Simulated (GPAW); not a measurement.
Planning a run of GPAW 26.7.0 on TlBr (Fm-3m). The input:

```python
import json
import numpy as np
from gpaw.mpi import world
from gpaw import GPAW

calc = GPAW('gs.gpw').fixed_density(kpts={'size': (6, 6, 6), 'gamma': True},
    nbands=95,
    convergence={'bands': 82},
    txt='nscf.txt')
calc.write('full.gpw', mode='all')
res = {}
kpts = calc.get_ibz_k_points()
res['kpts'] = kpts
res['eigenvalues'] = [calc.get_eigenvalues(kpt=k) for k in range(len(kpts))]
res['n_electrons'] = calc.get_number_of_electrons()

if world.rank == 0:
    with open('result.json', 'w') as f:
        json.dump(res, f, default=lambda x: x.tolist())
```

```sh
mpirun -n 4 gpaw python run.py
```

The stored states that it reads are on a 6×6×6 mesh. It takes space group Fm-3m (No. 225, cubic). Conventional cell: a = 6.684 Å, b = 6.684 Å, c = 6.684 Å, α = 90.00°, β = 90.00°, γ = 90.00°. Tl has 6 Br at 3.34 Å nearest. Br has 6 Tl at 3.34 Å nearest. Farther neighbours and most contacts between anions are not listed.

How long will it take on 4 MPI ranks of Arm Neoverse V1, shared host, and how much memory?

It took 23 s; on shared hardware allow 11 s to 45 s. Peak host memory was 0.72 GiB.

[Paths, hosts, dates, memory and timing lines, banners, echoed tables and standing remarks are left out of the program output.]

[Logs are printed without paths, hosts, clocks, repeated set-up lines and the standing remarks that a program may print on its own settings, such as how far it seeks lower states.]

[Runs of the session that timed out or met a known fault of the program may be left out.]

[Hosts, paths, dates, database ids (printed as entryN), source tags and the programs' standing remarks are cut or masked in the printed files.]
